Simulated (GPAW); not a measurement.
## SnTe3: plasmons and their dispersion

What would EELS show for SnTe3 at finite q?

Main program and level: GPAW 26.7.0; DFT, revPBE, plane-wave PAW (GPAW data sets), scalar-relativistic, RPA, finite momentum transfer.

Report form: the programs' logs are mostly left out.

## Step 1: Set-up

Symmetry: Fm-3m, No. 225, cubic system. The conventional cell has a = 7.722 Å, b = 7.722 Å, c = 7.722 Å, α = 90.00°, β = 90.00°, γ = 90.00°. Te has 8 Te at 3.34 Å nearest. Nearest to Te lie 4 Sn at 3.34 Å and 4 Te at 3.34 Å. Nearest to Sn lie 8 Te at 3.34 Å. Farther neighbours and most contacts between anions are not listed.

## Step 2: Ground state

The self-consistent density comes first; it also tells whether there is a gap, which decides the occupations and the need for a Drude term.

This step: DFT, revPBE, plane-wave PAW (GPAW data sets), scalar-relativistic, ground state (GPAW 26.7.0).

Contents of gs.py:

```python
from ase import Atoms
from ase.dft.bandgap import bandgap
from gpaw import GPAW, PW, FermiDirac

atoms = Atoms(['Te', 'Te', 'Te', 'Sn'],
              cell=[[0.000000000000, 3.861219000000, 3.861219000000],
                    [3.861219000000, 0.000000000000, 3.861219000000],
                    [3.861219000000, 3.861219000000, 0.000000000000]],
              scaled_positions=[[0.500000000000, 0.500000000000, 0.500000000000],
                                [0.750000000000, 0.750000000000, 0.750000000000],
                                [0.250000000000, 0.250000000000, 0.250000000000],
                                [0.000000000000, 0.000000000000, 0.000000000000]],
              pbc=[True, True, True])
atoms.calc = GPAW(mode=PW(500), xc='revPBE', kpts={'size': (5, 5, 5), 'gamma': True},
                  occupations=FermiDirac(0.05), maxiter=150, txt='gs.txt')
print('energy (eV)', atoms.get_potential_energy())
print('Fermi level (eV)', atoms.calc.get_fermi_level())
print('valence electrons', atoms.calc.get_number_of_electrons())
print('gap (eV)', bandgap(atoms.calc, output=None)[0])
print('direct gap (eV)', bandgap(atoms.calc, direct=True, output=None)[0])
atoms.calc.write('gs.gpw')
```

The run is started by

```console
$ OMP_NUM_THREADS=1 python gs.py
```

The job ended after 12 s (1 thread of Arm Neoverse V2, shared host; peak memory 0.17 GiB).

Read-outs, printed or worked out from the files:

```
energy       : -11.55 eV
Fermi energy : 7.201 eV
electrons    : 32
```

There are states at the Fermi level within the smearing, so the occupations stay smeared.

## Step 3: Bands for the response

The response needs many more empty bands than the density does.

This step: DFT, revPBE, plane-wave PAW (GPAW data sets), scalar-relativistic, bands at fixed density (GPAW 26.7.0).

Contents of nscf.py:

```python
from ase.dft.bandgap import bandgap
from gpaw import GPAW, FermiDirac

calc = GPAW('gs.gpw').fixed_density(kpts={'size': (8, 8, 8), 'gamma': True}, nbands=76, convergence={'bands': 70},
                                    occupations=FermiDirac(0.05), txt='nscf.txt')
print('gap (eV)', bandgap(calc, output=None)[0])
print('direct gap (eV)', bandgap(calc, direct=True, output=None)[0])
print('top band over the Fermi level (eV)', min(calc.get_eigenvalues(kpt=k)[69] for k in range(len(calc.get_ibz_k_points()))) - calc.get_fermi_level())
calc.write('full.gpw', mode='all')
```

The run is started by

```console
$ OMP_NUM_THREADS=1 python nscf.py
```

Wall time 4.7 min (1 thread); peak memory 0.3 GiB.

## Step 4: Loss at finite momentum

The inverse dielectric function at finite momentum is what electrons and inelastic X-rays measure.

This step: DFT, revPBE, plane-wave PAW (GPAW data sets), scalar-relativistic, RPA, finite momentum transfer (GPAW 26.7.0).

Contents of eels.py:

```python
import numpy as np
from gpaw.response.df import DielectricFunction

df = DielectricFunction('full.gpw', frequencies={'type': 'nonlinear', 'domega0': 0.03, 'omega2': 8},
                        ecut=80,
                        eta=0.15,
                        nbands=70,
                        txt='df.txt')
for i, q_c in enumerate([[0.1250000000, 0.1250000000, 0.0000000000], [0.2500000000, 0.2500000000, 0.0000000000], [0.3750000000, 0.3750000000, 0.0000000000], [0.5000000000, 0.5000000000, 0.0000000000]]):
    df.get_eels_spectrum(xc='RPA', q_c=np.array(q_c), filename=f'eels_{i}.csv')
```

The run is started by

```console
$ OMP_NUM_THREADS=1 python eels.py
```

Run time: 3.4 min. Hardware: 1 thread; peak memory 1 GiB.

Numbers from this step:

```
centre of weight of the strongest loss peak in the window : 17.40 eV
```

The loss function −Im 1/ε(q,E) has structure finer than the step of the table below, so its rows give means over 2 eV, whole bins alone (the curve runs from 0 to 27.1 eV). Peaks (eV: height): q = 0.20 Å⁻¹ 17.6: 3.19; q = 0.41 Å⁻¹ 18.3: 3.04; q = 0.61 Å⁻¹ 18.2: 2.94; q = 0.81 Å⁻¹ 19.2: 2.39, 25.3: 1.14.

The momentum lies along (0.00, 0.00, 1.00); shown as far as the bands summed reach, 27 eV; sum at mesh points, not converged in k. The loss function −Im 1/ε(q,E) by energy loss; means over each step:

| energy loss (eV) | q = 0.20 Å⁻¹ | q = 0.41 Å⁻¹ | q = 0.61 Å⁻¹ | q = 0.81 Å⁻¹ |
| --- | --- | --- | --- | --- |
| 2 | 0.0279 | 0.0292 | 0.0279 | 0.0272 |
| 4 | 0.0581 | 0.0557 | 0.0638 | 0.0731 |
| 6 | 0.208 | 0.241 | 0.217 | 0.195 |
| 8 | 0.251 | 0.296 | 0.356 | 0.351 |
| 10 | 0.420 | 0.343 | 0.333 | 0.322 |
| 12 | 0.763 | 0.569 | 0.407 | 0.408 |
| 14 | 1.27 | 1.06 | 0.727 | 0.523 |
| 16 | 2.21 | 1.97 | 1.49 | 0.923 |
| 18 | 2.84 | 2.81 | 2.60 | 1.76 |
| 20 | 1.36 | 1.57 | 1.91 | 2.21 |
| 22 | 0.782 | 0.870 | 1.14 | 1.61 |
| 24 | 0.686 | 0.734 | 0.783 | 0.926 |
| 26 | 0.553 | 0.562 | 0.597 | 0.684 |

## Step 5: Loss with ALDA

The adiabatic LDA kernel adds short-range exchange and correlation to the response; in crystals it binds no excitons.

This step: DFT, revPBE, plane-wave PAW (GPAW data sets), scalar-relativistic, linear-response TDDFT with the ALDA kernel, finite momentum transfer (GPAW 26.7.0).

Contents of eels.py:

```python
import numpy as np
from gpaw.response.df import DielectricFunction

df = DielectricFunction('full.gpw', frequencies={'type': 'nonlinear', 'domega0': 0.03, 'omega2': 8},
                        ecut=80,
                        eta=0.15,
                        nbands=70,
                        txt='df.txt')
for i, q_c in enumerate([[0.0000000000, 0.2500000000, 0.0000000000], [0.0000000000, 0.5000000000, 0.0000000000]]):
    df.get_eels_spectrum(xc='ALDA', q_c=np.array(q_c), filename=f'eels_{i}.csv')
```

The run is started by

```console
$ OMP_NUM_THREADS=1 python eels.py
```

Elapsed: 2.1 min, on 1 thread; peak memory 2.1 GiB.

Numbers from this step:

| Property | Result |
| --- | --- |
| centre of weight of the strongest loss peak in the window | 17.55 eV |

The momentum lies along (0.58, -0.58, 0.58); shown as far as the bands summed reach, 27 eV; sum at mesh points, not converged in k. The loss function −Im 1/ε(q,E) by energy loss; read off at these points:

| energy loss (eV) | q = 0.35 Å⁻¹ | q = 0.70 Å⁻¹ |
| --- | --- | --- |
| 0.0 | 0 | 0 |
| 1.0 | 0.0177 | 0.0231 |
| 2.0 | 0.0470 | 0.0577 |
| 3.0 | 0.0584 | 0.0694 |
| 4.0 | 0.0678 | 0.102 |
| 5.0 | 0.0998 | 0.160 |
| 6.0 | 0.194 | 0.218 |
| 7.0 | 0.220 | 0.243 |
| 8.0 | 0.192 | 0.285 |
| 9.0 | 0.276 | 0.283 |
| 10.0 | 0.344 | 0.253 |
| 11.0 | 0.411 | 0.254 |
| 12.0 | 0.574 | 0.334 |
| 13.0 | 0.787 | 0.386 |
| 14.0 | 1.02 | 0.492 |
| 15.0 | 1.46 | 0.780 |
| 16.0 | 2.16 | 1.27 |
| 17.0 | 3.12 | 2.09 |
| 17.7 | 3.47 | 2.71 |
| 18.0 | 3.33 | 2.65 |
| 18.7 | 2.59 | 2.92 |
| 19.0 | 2.20 | 2.80 |
| 20.0 | 1.38 | 2.39 |
| 21.0 | 0.994 | 1.60 |
| 22.0 | 1.10 | 1.26 |
| 23.0 | 0.657 | 0.798 |
| 24.0 | 0.628 | 0.686 |
| 25.0 | 0.884 | 0.926 |
| 25.3 | 0.978 | 1.05 |
| 26.0 | 0.412 | 0.468 |
| 27.0 | 0.243 | 0.295 |

The loss function −Im 1/ε(q,E) (q = 0.35 Å⁻¹) has its highest peak at 17.7 eV.

## Step 6: Summary of results

- centre of weight of the strongest loss peak in the window (loss at finite momentum, q = 0.20 per Å): 17.4 eV
- centre of weight of the strongest loss peak in the window (loss with ALDA, q = 0.35 per Å): 17.5 eV

What this shows: At q = 0.20 Å⁻¹ the loss function has distinct maxima near 17.7 eV and 25.3 eV. Loss at finite momentum: the centre of weight of the main loss peak, taken over the points above half height, moves from 17.4 eV at q = 0.20 Å⁻¹ to 19.9 eV at 0.81 Å⁻¹. Heights and fine structure depend on the k-mesh and the broadening typed. Spin-orbit coupling is left out although heavy atoms are present. The window ends at 27 eV, and stronger loss can lie above it. 

[Machine, clock and banner lines and Python warnings are left out of the logs.]

[Logs are printed without paths, hosts, clocks, repeated set-up lines and the standing remarks that a program may print on its own settings, such as how far it seeks lower states.]

[Hosts, paths, dates, database ids (printed as entryN), source tags and the programs' standing remarks are cut or masked in the printed files.]
